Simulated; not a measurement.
# C_Si in SiO2 (P3_121), charge 0, part 2 of 2

One charge state (0) of a substitutional impurity in SiO2 (P3_121), run in a cell of 72 host atoms with 1 Si taken out and 1 C put in.

Plane-wave PAW DFT, r2SCAN; relaxation and single points of a defect supercell.

So far: The structure; Relaxation, r2SCAN.

### Step 3. Single point on the relaxed structure

Level of this step: plane-wave PAW DFT, r2SCAN; single point of a neutral defect supercell on the structure relaxed with r2SCAN; PAW set soft_1.

The relaxed structure is kept and the sampling changed to a 2×2×2 shifted mesh. This run also reports how far each state near the gap is spread.

The sampling is now a 2×2×2 shifted mesh.

File q0.point/input.yaml:

```yaml
crystal:
  checkpoint: "../q0.relax.run"
  host: checkpoint
basis:
  ecutwfc: 500
  xc_grid: 2
hamiltonian:
  xc: r2scan
  pseudopotentials: { kind: paw, paw: { folder: soft_1 } }
kpoints:
  mp_grid: { grid: [2, 2, 2], shift: [0.5, 0.5, 0.5] }
scf:
  occupations: { method: fermi_dirac, width: 0.01 }
  max_iter: 100
output:
  forces: true
  eigenvalues: true
  charged_corrections:
    epsilon: [2.49, 2.49, 2.52]
    static_epsilon: [4.64, 4.64, 4.86]
    defect_position: [0.265514, 0.265514, 0.5]
  eigenstates: { localisation: true }
  populations: true
  band_densities: [{ bands: [v1, v1] }, { bands: [c1, c1] }]
  write_density: true
  write_potential: true
  volumetric_format: npy
  elf: true
checkpoint:
  read: "../q0.relax.run"
  write: "../q0.point.run"
  compress: false
  write_wavefunctions: false
  write_every: 100000
```

Started as:

```console
> dft run input.yaml --threads 4 --pin off --max-ram 7536MiB --backend cpu --events-out ev --progress --plain --runs-dir out
```

Numbers of over 12 decimals in the logs are rounded to 6 here.

Log:

```text
[...]
crystal.checkpoint: the structure is that of <dir>, a `relax` run, at its step 8: its result, under r2scan at a charge of 0 e; 72 atoms read, 0 with a starting moment; crystal.structure_sha256 for this input is
[...]
Crystal: 72 atoms, lattice volume = 908.797 Å³
Basis set: ecut = 500 eV, 23025 PW (Γ), exchange–correlation on 144×144×160 points (8 copies of the dense FFT grid, shifted against one another)
Bands: 264, of which v1, the nominal top of the filled ones, is band 192 counted from 1 (191 counted from 0)
Symmetry: 1 space group operations
[...]
k-points: 4 of 8 (time reversal used)
[...]
Stability of the state it starts from, as read at its close in the unpolarized treatment: not read negative (Ritz values of 1 − χ₀K, real part plus size of imaginary part, from 0.95 to 1.2, by its mixing steps under no symmetry)
[...]
SCF iter   4: F=-42327.850051 eV  HF=-42327.850051 eV  |F-HF|=8.14e-9  |Δ(HF+E_count)|=   3.28e-8  Δρ=1.71e-6  dr2=2.33e-8  dr2_τ=1.24e-9  ethr=2.60e-11  ⟨swp⟩=12.8  Hψ=8309  notcnv=0
SCF 1 converged in 4 iterations: F = -42327.850051 eV  dr2 = 2.33e-8
[...]
SCF converged after 4 iterations
Free energy (F): -42327.850051 eV
[...]
Internal energy: -42327.850051 eV  (E = F + TS)
E sigma→0 (E₀):  -42327.850051 eV
Fermi energy:    5.481451 eV
[...]
--- Forces (eV/Å), atoms counted from 1 ---
  atom   1  Si    -0.00160332    -0.00189431    -0.00129862
  atom   2  Si    -0.00468867     0.00225406     0.00162649
  [... 1 atom left out ...]
  atom   4  O      0.00433927    -0.00092894     0.00389730
  [... 4 atoms left out ...]
  atom   9  O      0.00362096    -0.00051041    -0.00412009
  atom  10  C     -0.00107463    -0.00187168    -0.00012145
  [... 1 atom left out ...]
  atom  12  Si     0.00414014    -0.00124656     0.00078856
  [... 1 atom left out ...]
  atom  14  O     -0.00262230     0.00287238     0.00370900
  atom  15  O     -0.00039290     0.00689618     0.00068951
  atom  16  O     -0.00289136     0.00152193    -0.00347758
  [... 13 atoms left out ...]
  atom  30  Si    -0.00239284    -0.00587467    -0.00457713
  [... 7 atoms left out ...]
  atom  38  Si    -0.00373703    -0.00305820     0.00506552
  [... 34 atoms left out ...]
  max |Σ_I F_I| component: 1.25e-3 eV/Å
--- Band table (eV) ---
[...]
[... further k-points left out ...]
--- Löwdin populations: 72 sites ---
  site symbol       q [e]
     0     Si      2.1999
     1     Si      2.2063
  [... 1 atom left out ...]
     3      O      6.5676
  [... 4 atoms left out ...]
     8      O      6.5667
     9      C      3.1432
  [... 1 atom left out ...]
    11     Si      2.2063
  [... 1 atom left out ...]
    13      O      6.5667
    14      O      6.7906
    15      O      6.5676
  [... 13 atoms left out ...]
    29     Si      2.2045
  [... 7 atoms left out ...]
    37     Si      2.2045
  [... 34 atoms left out ...]
  spilling = 0.013445 (of n_electrons = 384.000000)
--- Band densities, each state counted as filled ---
  window                                       electrons  max residual (eV)  cut levels
  bands: [v1, v1]                               2.000000             2.7e-9           0
  bands: [c1, c1]                               2.000000             1.7e-4           0
```

The job ended after 83 s (4 threads of Arm Neoverse V2, shared host; peak memory 5.3 GiB; 5.5 min of CPU time).

Under r2SCAN at a 2×2×2 shifted mesh the largest force component on this structure is 0.01 eV/Å.

States next to the filling edge at the first k-point, on the run's own zero (eigenstates.tsv). The participation number counts the atoms that a state is spread over, of 72; bands count from 0.

```csv
spin,band,energy (eV),occupation,participation,largest share on,share
both,186,1.812,2.00,39.9,O14,0.07
both,187,1.835,2.00,34.8,O50,0.06
both,188,1.875,2.00,44.4,O72,0.04
both,189,1.896,2.00,36.4,O27,0.06
both,190,1.924,2.00,28.5,O14,0.09
both,191,2.053,2.00,8.8,O4,0.21
both,192,9.323,0.00,66.6,O54,0.02
both,193,9.966,0.00,56.0,O40,0.03
both,194,10.077,0.00,54.3,O13,0.04
both,195,10.239,0.00,63.3,O67,0.03
both,196,10.669,0.00,58.3,O34,0.03
```

Under r2SCAN at the first k-point of a 2×2×2 shifted mesh, the highest filled state is spread over 9 of 72 atoms, and the lowest empty one, 7.27 eV above it, is spread over 67 of 72 atoms.

Löwdin populations of the atoms near the centre, and their excess over far atoms of the same element, which can also hold differences between inequivalent host sites (the log counts sites from 0):

```csv
atom,distance from the centre (Å),electrons,excess
C10,0.08,3.143,-
O14,1.34,6.567,-0.226
O9,1.35,6.567,-0.226
O16,1.44,6.568,-0.225
O4,1.45,6.568,-0.225
Si30,2.85,2.205,0.006
Si38,2.86,2.205,0.006
Si2,2.91,2.206,0.008
```

Smooth density of the highest filled band in the ac plane at fractional y = 0.266, through the centre, with atoms of Si and O and C within 0.45 Å of it.

Values in Å⁻³, 13 rows by 16 columns, each cell a mean:
```
0.00 0.00 0.00 0.00 0.00 0.00 0.01 0.00 0.00 0.00 0.00 0.00 0.00 0.00 0.00 0.00
0.00 0.00 0.01 0.00 0.00 0.00 0.00 0.00 0.00 0.00 0.00 0.00 0.00 0.00 0.00 0.00
0.00 0.00 0.00 0.00 0.00 0.00 0.00 0.00 0.00 0.00 0.00 0.00 0.00 0.00 0.00 0.00
0.00 0.00 0.00 0.00 0.00 0.00 0.00 0.00 0.00 0.00 0.00 0.00 0.00 0.00 0.00 0.00
0.00 0.00 0.00 0.00 0.01 0.01 0.00 0.00 0.00 0.00 0.00 0.00 0.00 0.00 0.00 0.00
0.00 0.00 0.00 0.00 0.01 0.00 0.01 0.00 0.00 0.00 0.00 0.00 0.00 0.00 0.00 0.00
0.00 0.00 0.00 0.00 0.00 0.01 0.17 0.06 0.00 0.00 0.00 0.00 0.00 0.00 0.01 0.01
0.00 0.01 0.12 0.15 0.01 0.03 0.08 0.01 0.00 0.01 0.01 0.00 0.00 0.00 0.02 0.01
0.00 0.01 0.06 0.07 0.01 0.00 0.01 0.00 0.00 0.00 0.00 0.00 0.00 0.00 0.00 0.00
0.00 0.00 0.00 0.00 0.00 0.00 0.00 0.00 0.00 0.00 0.00 0.00 0.00 0.00 0.00 0.00
0.00 0.00 0.00 0.00 0.00 0.00 0.00 0.00 0.00 0.00 0.00 0.00 0.00 0.00 0.00 0.00
0.00 0.00 0.00 0.00 0.00 0.00 0.00 0.00 0.00 0.00 0.00 0.00 0.00 0.00 0.00 0.00
0.00 0.00 0.00 0.00 0.00 0.00 0.00 0.00 0.00 0.00 0.00 0.00 0.00 0.00 0.00 0.00
```
Columns run along a (9.8 Å), rows up along c (10.8 Å). Atoms in or near the plane, at fractional coordinates: Si at (0.26, 0.00), Si at (0.01, 0.34), O at (0.40, 0.45), C at (0.26, 0.50), Si at (0.99, 0.83), O at (0.42, 0.94), Si at (0.76, 0.00), Si at (0.48, 0.34), O at (0.62, 0.40), O at (0.92, 0.44), Si at (0.76, 0.50), Si at (0.50, 0.83), O at (0.93, 0.93).

Smooth density of the lowest empty band in the ac plane at fractional y = 0.266, through the centre, with atoms of Si and O and C within 0.45 Å of it.

Ten steps, logarithmic in the rise over the least value, from '_' (0.02 × 1e-2 Å⁻³) to '@' (2.69 × 1e-2 Å⁻³), each cell a mean:
```
--==--::::::::----__**%%##::::==--::::::--==--..++##++..
====::==**==..====..##@@%%==::==::::++==..====..##@@##::
====::++##++..--==..==**++..--==----**++..--==..==**==..
====--..::..::--====--::------====::....::======----====
----==------====++++++++++==----====----====++++++++**++
....::--======++++++++++==--..::--====++++++++++++++++==
__....--================--::....::--==++++++++++++++==::
____..----==------======----::::--==============++==--::
::::------::::....::----==----==========------========--
--------::..____..::::----======++++++==========++======
--==----::::--====--::..::--====++++++++++==++++==------
--==----::--++++++==::--::..--============--==--::::::..
::==--..__..==++++--**%%##..--==::..::..::====..**%%##--
--++==..++++::::::::##@@##..====::**##++::++++::##@@@@==
==++==::++++::__..__::--::--++==::**%%**..====::--**++..
======--....__::----==++++++====--::--..::======--::----
----====------====++++****==--====------====++++++++++==
....--========++++++++++==--..::--====++++++++++++++==--
____::--==++++++++++++==--..__..--==++++++======++====::
::::--====++============----::--==++++++==----========--
====++++++============++========++++++==--::..::====++==
++++++++++++======++++++++++++++++++++==--::::--====++++
++++++++++++++==++++++======++++++++++++==--==========++
==++++++++++==--====::....::====++++++++========::....--
```
Columns run along a (9.8 Å), rows up along c (10.8 Å). Atoms in or near the plane, at fractional coordinates: Si at (0.26, 0.00), Si at (0.01, 0.34), O at (0.40, 0.45), C at (0.26, 0.50), Si at (0.99, 0.83), O at (0.42, 0.94), Si at (0.76, 0.00), Si at (0.48, 0.34), O at (0.62, 0.40), O at (0.92, 0.44), Si at (0.76, 0.50), Si at (0.50, 0.83), O at (0.93, 0.93).

Valence density in the ac plane at fractional y = 0.266, through the centre, with atoms of Si and O and C within 0.45 Å of it. It is the smooth field of the valence electrons, not physical close to the nuclei.

Ten steps, logarithmic in the rise over the least value, from '_' (0.0 e/Å³) to '@' (6.3 e/Å³), each cell a mean:
```
::::::==++++==::--**##%%%%**--::::--==++==----++##%%##++
==--==**##**++====**%%@@@@##==--==++****++====**%%@@%%**
====++######++----==**####**==--++**##**++----==**####++
::--==++**++--::..::--======::--==++++==--::..::--====--
--==------::..______..::::------------::..______..::----
++++==::..____________..::--======::..____________..::==
++++==::..______________..--====--::..____________..::==
====--::..__......______....::::::..____......______..--
::::........::::::..__________..______..::::::..______..
________..::--==--::..______________..::------::..______
________::==++**++==----::..______....::--------::::::..
::..__..--++********####**--..__..::----::::::==++**++==
--::::--==********##@@@@%%++::::--==++++==----**%%@@@@**
==----++####**++++**%%@@%%++--==++##%%##++--==**%%@@@@##
==--==**####**==::==++****==--==**##%%##++--::==**####**
::::--==++++==::....::----::::--++++**++--......--======
======--::::..______..::----====----::::..________..::--
==++==--..____________..--==++==--..______________..::--
====--::..____________..::======::..________________..--
::::::..________________..::::::..______........______..
__________....::::..________..________..::----::..______
________..::------::..______________..::--====--::..____
______..::----------::::....______..::----------::::..__
..__....::--::::::==++++==--..__....::--::::::========::
```
Columns run along a (9.8 Å), rows up along c (10.8 Å). Atoms in or near the plane, at fractional coordinates: Si at (0.26, 0.00), Si at (0.01, 0.34), O at (0.40, 0.45), C at (0.26, 0.50), Si at (0.99, 0.83), O at (0.42, 0.94), Si at (0.76, 0.00), Si at (0.48, 0.34), O at (0.62, 0.40), O at (0.92, 0.44), Si at (0.76, 0.50), Si at (0.50, 0.83), O at (0.93, 0.93).

### Step 4. What came out

| Quantity | Value |
| --- | --- |
| charge | 0 |
| total moment | none, the run has no spin polarisation |
| energy gained in the first finished relaxation of this state as set up | 6.13 eV, from the randomly displaced start |
| largest displacement from the ideal sites | 0.28 Å |
| neighbours of C10 | O 1.39, O 1.39, O 1.39, O 1.39, Si 2.87, Si 2.87, Si 2.88, Si 2.88 Å |
| move of C10 off its site | 0.09 Å |
| highest filled state at the first k-point | spread over 9 of 72 atoms |
| lowest empty state at the first k-point | 7.27 eV above it, spread over 67 of 72 atoms |

At charge 0 the cell relaxes by 6.13 eV from its start (a figure that depends in part on that start) in its first finished relaxation; after the last one (r2SCAN) atoms stand up to 0.28 Å from the ideal sites; at the first k-point the highest filled state is spread over 9 of 72 atoms and the lowest empty one lies 7.27 eV above it. The energy fell by 6.130 eV from the randomly displaced start; against the sites as typed, O9 ends farthest off, by 0.28 Å, once the mean shift is taken out. Limits: r2SCAN makes the gap too small and tends to spread out bound carriers.

[Logs are printed without paths, hosts, clocks, repeated set-up lines and the standing remarks that a program may print on its own settings, such as how far it seeks lower states.]

[Hosts, paths, dates, database ids (printed as entryN), source tags and the programs' standing remarks are cut or masked in the printed files.]

[A defect's name tells the site on which it was built; relaxed atoms can leave that site.]

[For some hosts the program warned that the k-mesh of the response run may be too coarse for force constants and the static dielectric constant; such warnings are not shown here.]
